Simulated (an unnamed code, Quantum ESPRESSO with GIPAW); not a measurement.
## 137Ba and 33S NMR of BaS, calculated

Wanted: NMR shieldings for each site of BaS.

Program: Quantum ESPRESSO with GIPAW 8.0dev (patched build). Level of theory: DFT, PBE, plane-wave PAW (pslibrary 1.0.0 recipes), scalar-relativistic, GIPAW; a patched development version of the program. Results are calculated unless marked as measured.

Most raw output is cut from this account.

## Step 1: The starting structure

It takes space group Fm-3m (No. 225, cubic). Conventional cell: a = 6.388 Å, b = 6.388 Å, c = 6.388 Å, α = 90.00°, β = 90.00°, γ = 90.00°. Nearest to Ba lie 6 S at 3.19 Å. S has 6 Ba at 3.19 Å nearest. Farther neighbours and most contacts between anions are not listed.

The cell is an entry of the Crystallography Open Database.

## Step 2: Self-consistent run

The shielding is a linear response of the occupied states, which this run provides. It is converged far beyond what an energy needs, since the response uses the wavefunctions themselves. No empty states are asked for: the response is solved without them. The mesh has a spacing of 0.22 Å⁻¹ at most. The PAW files were made with ld1.x from the pslibrary 1.0.0 recipes, with GIPAW reconstruction switched on.

Input file scf.in:

```
&control
  calculation = 'scf'
  prefix = 'x'
  outdir = './tmp/'
  pseudo_dir = './'
/
&system
  ibrav = 0
  nat = 2
  ntyp = 2
  ecutwfc = 55
  ecutrho = 330
  nbnd = 8
/
&electrons
  conv_thr = 1.0d-10
  mixing_beta = 0.7
  electron_maxstep = 100
/
ATOMIC_SPECIES
  Ba 137.327 Ba.pbe-spn-kjpaw_psl.1.0.0-gipaw.UPF
  S 32.060 S.pbe-n-kjpaw_psl.1.0.0-gipaw.UPF
CELL_PARAMETERS angstrom
  0.00000000 3.19375000 3.19375000
  3.19375000 0.00000000 3.19375000
  3.19375000 3.19375000 0.00000000
ATOMIC_POSITIONS crystal
  Ba 0.00000000 0.00000000 0.00000000
  S 0.50000000 0.50000000 0.50000000
K_POINTS automatic
  8 8 8 0 0 0
```

Command:

```
mpirun -np 4 pw.x -nk 4 -in scf.in > scf.out
```

It took 14 s on 4 MPI ranks of Arm Neoverse V1, shared host; peak memory 0.54 GiB.

It converged in 15 cycles to an estimated accuracy of 9e-12 Ry, on 29 irreducible k-points.

## Step 3: Magnetic response

The job finds the current that a weak uniform field induces (applied as a long wave, q_gipaw) and the field that this current makes at each nucleus. On atoms with p or d valence electrons much of the paramagnetic part arises close to the nucleus, where the PAW partial waves rebuild the true states. pawproj makes the reconstruction use the PAW data sets' own projectors.

Input file nmr.in:

```
&inputgipaw
  job = 'nmr'
  prefix = 'x'
  tmp_dir = './tmp/'
  restart_mode = 'from_scratch'
  verbosity = 'low'
  q_gipaw = 0.01
  spline_ps = .true.
  conv_threshold = 1.0d-14
  use_nmr_macroscopic_shape = .false.
  pawproj(1) = .true.
  pawproj(2) = .true.
/
```

Command:

```
mpirun -np 4 gipaw.x -in nmr.in > nmr.out
```

Wall time 2.2 min (4 MPI ranks); peak memory 0.33 GiB.

The f-sum rule is met to 1.0e-4 of 19.1 (5.2e-4 %). Converged shieldings require that this miss be small, but a small miss does not prove them. This build smooths some augmentation functions of the files as it reads them, which, it says, moves results; by how much was not measured here.

From the symmetric part of each tensor, with principal values σ11 ≤ σ22 ≤ σ33: σ_iso is their mean, the span is σ33 − σ11 and the skew 3(σ_iso − σ22)/span. (gipaw.x prints an anisotropy in another convention.)

| site | atom no. | atoms in cell | σ_iso (ppm) | span (ppm) | skew |
| --- | --- | --- | --- | --- | --- |
| Ba | 1 | 1 | 4443 | 0 | - |
| S | 2 | 1 | 91.8 | 0.0 | - |

The macroscopic shape term is switched off. For a spherical sample the valence susceptibility of this run would add about 7 ppm to every site, a rough estimate, since the susceptibility converges slowly and lacks part of the PAW terms. Differences within the crystal don't depend on it, but shieldings of different compounds can't be compared to better than a few ppm without it.

Ba and S sit on cubic site symmetry, where the tensor must be isotropic.

How the isotropic values are made up (ppm). The core part is that of the free atom's core; bare is the current of the smooth valence states; the last two are what the PAW spheres add to the diamagnetic and the paramagnetic current:

| site | core | bare | reconstruction, dia | reconstruction, para |
| --- | --- | --- | --- | --- |
| Ba | 6129.8 | 78.9 | -38.7 | -1726.6 |
| S | 979.8 | -7.2 | -5.4 | -875.3 |

The quadrupolar nuclei (137Ba and 33S) sit on sites where the field gradient vanishes by symmetry, so they have no quadrupolar coupling.

## Step 4: NMR parameters by site

Covalently bonded atoms count as neighbours within 1.18 times the sum of their radii. Otherwise a cation's neighbours lie within 1.2 times its shortest bond (1.3 for large cations, each anion's radius taken off where they differ), and an anion's are the cations that count it.

| site | atom no. | atoms in cell | surroundings | bonds (Å) | σ_iso (ppm) |
| --- | --- | --- | --- | --- | --- |
| Ba | 1 | 1 | BaS6 | 3.194 | 4443 |
| S | 2 | 1 | bound to Ba6 | 3.194 | 91.8 |

## Step 5: Other settings and structures

Each row names what was changed: another mesh tests the sampling of the zone; another functional shows how far the paramagnetic term hangs on the exchange-correlation form; another cutoff tests the basis.

Changes of σ_iso (ppm) against the run above (PBE, cutoffs 55 and 330 Ry, mesh 8×8×8, 9.9 min). Times are CPU times of pw.x and gipaw.x together, on 4 MPI ranks of Arm Neoverse V1, shared host; on a shared host they are rough. A run is marked as doubtful where the f-sum miss passes 0.015 electrons, or that much for each three atoms in larger cells (with Tl, Pb, Hg, Bi or Sn a third of that, or a mesh spacing over 0.26 Å⁻¹), or where the susceptibility is unphysically large.

| run | CPU time | f-sum miss | Ba | S |
| --- | --- | --- | --- | --- |
| mesh 10×10×10 | 16 min | 5.0e-4 | +0.9 | +0.2 |
| LDA | 9.6 min | 5.0e-4 | -115.2 | -98.6 |
| cutoffs 40 and 240 Ry (coarse on purpose) | 5.4 min | 0.0016 | +0.8 | -0.2 |
| mesh 5×5×5 (marked) | 3.8 min | 0.025 | -21.2 | +1.0 |
| Wu-Cohen | 9.8 min | 3.0e-4 | -55.1 | -50.2 |
| cutoffs 70 and 420 Ry | 11 min | 5.0e-4 | +0.2 | -0.0 |

The largest move is -115.2 ppm, on Ba, from LDA.

## Step 6: A bad input

For contrast, the same job on a spoilt input.

scf.in, as its differences from that of step 2:

```diff
@@ -17,3 +17,3 @@
   mixing_beta = 0.7
-  electron_maxstep = 100
+  electron_maxstep = 5
 /
```

Command:

```
mpirun -np 4 pw.x -nk 4 -in scf.in > scf.out
```

Wall time 5.6 s (4 MPI ranks); peak memory 0.52 GiB.

The SCF did not converge, so no response was computed. The fault: too few SCF iterations. 

## Step 7: Outcome

| Item | Value |
| --- | --- |
| 137Ba shielding without shape term | 4443 ppm |
| 33S shielding without shape term | 91.8 ppm |

**Reading.** 137Ba has one site (BaS6), with isotropic shielding 4443 ppm (shape term left out). A shift needs a reference, δ = σ_ref − σ, fixed on measured compounds; for 137Ba of this kind at this level too few were at hand, or they scattered too widely about a line, so none is given. Going to mesh 10×10×10 changes no isotropic shielding by more than 0.92 ppm, so the main run is converged in that respect. Going to cutoffs 70 and 420 Ry changes no isotropic shielding by more than 0.22 ppm, so the main run is converged in that respect. The cheaper run with cutoffs 40 and 240 Ry takes about 55 % of the time and is off by 0.77 ppm on Ba. The largest change with the functional is 115.2 ppm in absolute shielding; part of that drops out once each functional has its own reference line. Spin-orbit coupling is missing, which matters for Ba. The scalar-relativistic files are used with non-relativistic response operators, which weighs most on the heavy atoms' own shieldings. This build of gipaw.x prints that it is not audited and that its numbers are no references by themselves. It also reports spline_ps as false although the input sets it; why was not traced.

[Logs are printed without paths, hosts, clocks, repeated set-up lines and the standing remarks that a program may print on its own settings, such as how far it seeks lower states.]

[Hosts, paths, dates, database ids (printed as entryN), source tags and the programs' standing remarks are cut or masked in the printed files.]

[Where no reference line passes its bar on scatter, no shift is given, so a measured shift of this compound may stand uncompared.]
